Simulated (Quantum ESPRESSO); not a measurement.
## MnAs: non-collinear starts

Aim: see whether a non-collinear arrangement of the moments of MnAs lies under the collinear ones.

Calculated with Quantum ESPRESSO 7.5; LDA; plane waves with GBRV 1.5 LDA potentials, no spin-orbit coupling.

This is a report of a sequence of runs, with most program output left out.

The database entry behind the starting cell differs from later determinations by our own check (0.1 to 0.3 % short, probably kX units), so it need not match the best structure at ambient conditions.

### Step 1. Set-up

The structure is hexagonal, space group P6_3/mmc (No. 194). Conventional cell: a = 3.710 Å, b = 3.710 Å, c = 5.691 Å, α = 90.00°, β = 90.00°, γ = 120.00°. Nearest to Mn lie 6 As at 2.57 Å and 2 Mn at 2.85 Å. As has 6 Mn at 2.57 Å nearest. Farther neighbours are not listed.

The cell comes from the Crystallography Open Database.

### Step 2. Start 1: collinear parallel

Input file pw.in:

```
&CONTROL
  calculation = 'scf'
  prefix = 'pwscf'
  outdir = './tmp'
  pseudo_dir = './pseudo'
  disk_io = 'nowf'
/
&SYSTEM
  ibrav = 0
  celldm(1) = 8
  nat = 4
  ntyp = 2
  ecutwfc = 34
  ecutrho = 238
  nbnd = 56
  occupations = 'smearing'
  smearing = 'fd'
  degauss = 0.00734986
  noncolin = .true.
  starting_magnetization(1) = 0.2333
  angle1(1) = 0
  angle2(1) = 0
  starting_magnetization(2) = 0
/
&ELECTRONS
  conv_thr = 8d-09
  electron_maxstep = 150
  mixing_beta = 0.3
/
ATOMIC_SPECIES
Mn     54.9380 mn_lda_v1.5.uspp.F.UPF
As     74.9216 as_lda_v1.uspp.F.UPF
CELL_PARAMETERS alat
   0.8763604902952    0.0000000000000    0.0000000000000
  -0.4381802451476    0.7589504474591    0.0000000000000
   0.0000000000000    0.0000000000000    1.3443039219057
ATOMIC_POSITIONS crystal
Mn      0.0000000000    0.0000000000    0.0000000000
Mn      0.0000000000    0.0000000000    0.5000000000
As      0.3333333333    0.6666666667    0.2500000000
As      0.6666666667    0.3333333333    0.7500000000
K_POINTS automatic
6 6 3 0 0 0
```

Command:

```console
$ OMP_NUM_THREADS=1 mpirun -n 4 pw.x -nk 4 -in pw.in > pw.out
```

Wall time 16 s (4 MPI ranks of Intel Xeon Platinum 8223CL at 3.00GHz (Skylake/Cascade Lake), shared host); peak memory 0.46 GiB.

Spin moment in the atom's sphere by atom:

| atom | x (μB) | y (μB) | z (μB) | size |
| --- | --- | --- | --- | --- |
| Mn1 | 0.00 | 0.00 | 2.90 | 2.90 |
| Mn2 | 0.00 | 0.00 | 2.90 | 2.90 |
| As3 | 0.00 | 0.00 | -0.11 | 0.11 |
| As4 | 0.00 | 0.00 | -0.11 | 0.11 |

This step gave:

- smearing term TS: 0.1190 eV
- magnetization: 0, 0, 5.798 μB
- absolute magnetization: 6.425 μB
- final state: ferromagnetic

### Step 3. Start 2: random 2

pw.in, as its differences from that of step 2:

```diff
@@ -11,3 +11,3 @@
   nat = 4
-  ntyp = 2
+  ntyp = 3
   ecutwfc = 34
@@ -20,5 +20,9 @@
   starting_magnetization(1) = 0.2333
-  angle1(1) = 0
-  angle2(1) = 0
-  starting_magnetization(2) = 0
+  angle1(1) = 160.791
+  angle2(1) = 13.36
+  starting_magnetization(2) = 0.2333
+  angle1(2) = 113.39
+  angle2(2) = -147.955
+  starting_magnetization(3) = 0
+  nosym = .true.
 /
@@ -30,3 +34,4 @@
 ATOMIC_SPECIES
-Mn     54.9380 mn_lda_v1.5.uspp.F.UPF
+Mn1    54.9380 mn_lda_v1.5.uspp.F.UPF
+Mn2    54.9380 mn_lda_v1.5.uspp.F.UPF
 As     74.9216 as_lda_v1.uspp.F.UPF
@@ -37,4 +42,4 @@
 ATOMIC_POSITIONS crystal
-Mn      0.0000000000    0.0000000000    0.0000000000
-Mn      0.0000000000    0.0000000000    0.5000000000
+Mn1     0.0000000000    0.0000000000    0.0000000000
+Mn2     0.0000000000    0.0000000000    0.5000000000
 As      0.3333333333    0.6666666667    0.2500000000
```

The job ended after 9.9 min (4 MPI ranks; peak memory 0.71 GiB; 40 min of CPU time).

Spin moment in the atom's sphere by atom:

| atom | x (μB) | y (μB) | z (μB) | size |
| --- | --- | --- | --- | --- |
| Mn1 | -0.92 | -0.82 | -2.63 | 2.90 |
| Mn2 | -0.92 | -0.82 | -2.63 | 2.90 |
| As3 | 0.03 | 0.03 | 0.10 | 0.11 |
| As4 | 0.03 | 0.03 | 0.10 | 0.11 |

This step gave:

- smearing term TS: 0.1190 eV
- magnetization: -1.839, -1.635, -5.25 μB
- absolute magnetization: 6.425 μB
- final state: ferromagnetic

### Step 4. Start 3: two sublattices 90 degrees apart

pw.in, as its differences from that of step 3:

```diff
@@ -20,9 +20,8 @@
   starting_magnetization(1) = 0.2333
-  angle1(1) = 160.791
-  angle2(1) = 13.36
+  angle1(1) = 90
+  angle2(1) = 0
   starting_magnetization(2) = 0.2333
-  angle1(2) = 113.39
-  angle2(2) = -147.955
+  angle1(2) = 90
+  angle2(2) = 90
   starting_magnetization(3) = 0
-  nosym = .true.
 /
```

It took 12 min on 4 MPI ranks; peak memory 0.58 GiB.

Residual by cycle:

cycle, log10 residual and a bar from the least value:
```
        1        1.5 ##############################
       15       -3.6 
       28       -3.2 ###
       42       -3.5 #
       55       -2.8 #####
       69       -3.2 ###
       82       -2.6 ######
       96       -2.9 ####
      109       -3.5 #
      123       -1.8 ###########
      136       -1.0 ################
      150       -2.8 #####
```

After 150 cycles the residual stands at 0.0017, against 0.0018 at cycle 76 and a least value of 1.9e-4. The cap of 150 cycles in the input ended the loop.

### Step 5. Start 4: collinear alternating

pw.in, as its differences from that of step 4:

```diff
@@ -20,7 +20,7 @@
   starting_magnetization(1) = 0.2333
-  angle1(1) = 90
+  angle1(1) = 0
   angle2(1) = 0
   starting_magnetization(2) = 0.2333
-  angle1(2) = 90
-  angle2(2) = 90
+  angle1(2) = 180
+  angle2(2) = 0
   starting_magnetization(3) = 0
```

Wall time 22 s (4 MPI ranks); peak memory 0.47 GiB; 86 s of CPU time.

Spin moment in the atom's sphere by atom:

| atom | x (μB) | y (μB) | z (μB) | size |
| --- | --- | --- | --- | --- |
| Mn1 | 0.00 | 0.00 | 2.81 | 2.81 |
| Mn2 | 0.00 | 0.00 | -2.81 | 2.81 |
| As3 | 0.00 | 0.00 | 0.00 | 0.00 |
| As4 | 0.00 | 0.00 | 0.00 | 0.00 |

Read from the output:

```
smearing term TS       : 0.1151 eV
magnetization          : 0, 0, 0 μB
absolute magnetization : 6.106 μB
final state            : antiferromagnetic
```

### Step 6. What a mistake does

As a test, an input with a fault in it is run.

Input file pw.in:

```
&CONTROL
  calculation = 'scf'
  prefix = 'pwscf'
  outdir = './tmp'
  pseudo_dir = './pseudo'
  disk_io = 'nowf'
/
&SYSTEM
  ibrav = 0
  nat = 4
  ntyp = 2
  encut = 500
  ecutwfc = 34
  ecutrho = 238
  nbnd = 32
  occupations = 'smearing'
  smearing = 'fd'
  degauss = 0.00734986
  nspin = 2
  starting_magnetization(1) = 0.2333
  starting_magnetization(2) = 0
/
&ELECTRONS
  conv_thr = 8d-09
  electron_maxstep = 75
  mixing_beta = 0.3
/
ATOMIC_SPECIES
Mn     54.9380 mn_lda_v1.5.uspp.F.UPF
As     74.9216 as_lda_v1.uspp.F.UPF
CELL_PARAMETERS angstrom
   3.7100000000    0.0000000000    0.0000000000
  -1.8550000000    3.2129542480    0.0000000000
   0.0000000000    0.0000000000    5.6910000000
ATOMIC_POSITIONS crystal
Mn      0.0000000000    0.0000000000    0.0000000000
Mn      0.0000000000    0.0000000000    0.5000000000
As      0.3333333333    0.6666666667    0.2500000000
As      0.6666666667    0.3333333333    0.7500000000
K_POINTS automatic
6 6 3 0 0 0
```

Elapsed: 0.68 s, on 4 MPI ranks; peak memory 0.05 GiB.

The input was rejected at the start.

The program's message: “read_namelists (1): bad line in namelist &system: " encut = 500" (error could be in the previous line)”

The fault put into the input: a keyword of another program.

### Step 7. The textures together

Textures, by row:

| start | final state | energy over the lowest (meV a seeded atom) | smallest moment (μB) | largest moment (μB) | net moment (μB a cell) | angles to the first moment (degrees) |
| --- | --- | --- | --- | --- | --- | --- |
| collinear parallel | ferromagnetic | 0 | 2.901 | 2.901 | 5.798 | 0 |
| random 2 | ferromagnetic | 0 | 2.901 | 2.901 | 5.798 | 0 |
| collinear alternating | antiferromagnetic | 33.57 | 2.805 | 2.805 | 0 | 180 |

### Step 8. Results

| Item | Value |
| --- | --- |
| lowest start | collinear parallel and random 2 |
| its final state | ferromagnetic |
| its moments | 2.90 μB |
| its net moment | 5.80 μB a cell |

In words: No finished start ends non-collinear. The mesh is coarse, so differences of some ten meV can be noise where moments are itinerant. Without spin–orbit coupling only the angles between moments matter. The start two sublattices 90 degrees apart did not finish and is not in the table. The cell holds only so many moments, so longer spirals cannot form in it. Energies are free energies at an electronic temperature of 1160 K, which lowers moments and differences where the moments are itinerant. The cutoff lies under the 40 Ry that these files are usually run at.

[Logs and program files are shortened in this print: banners, set-up blocks, solver, clock and traceback lines can be left out without a mark of their own.]

[Logs are printed without paths, hosts, clocks, repeated set-up lines and the standing remarks that a program may print on its own settings, such as how far it seeks lower states.]

[Hosts, paths, dates, database ids (printed as entryN), source tags and the programs' standing remarks are cut or masked in the printed files.]

[Where a cell is said to come from a database of computed structures, the database is the Materials Project.]
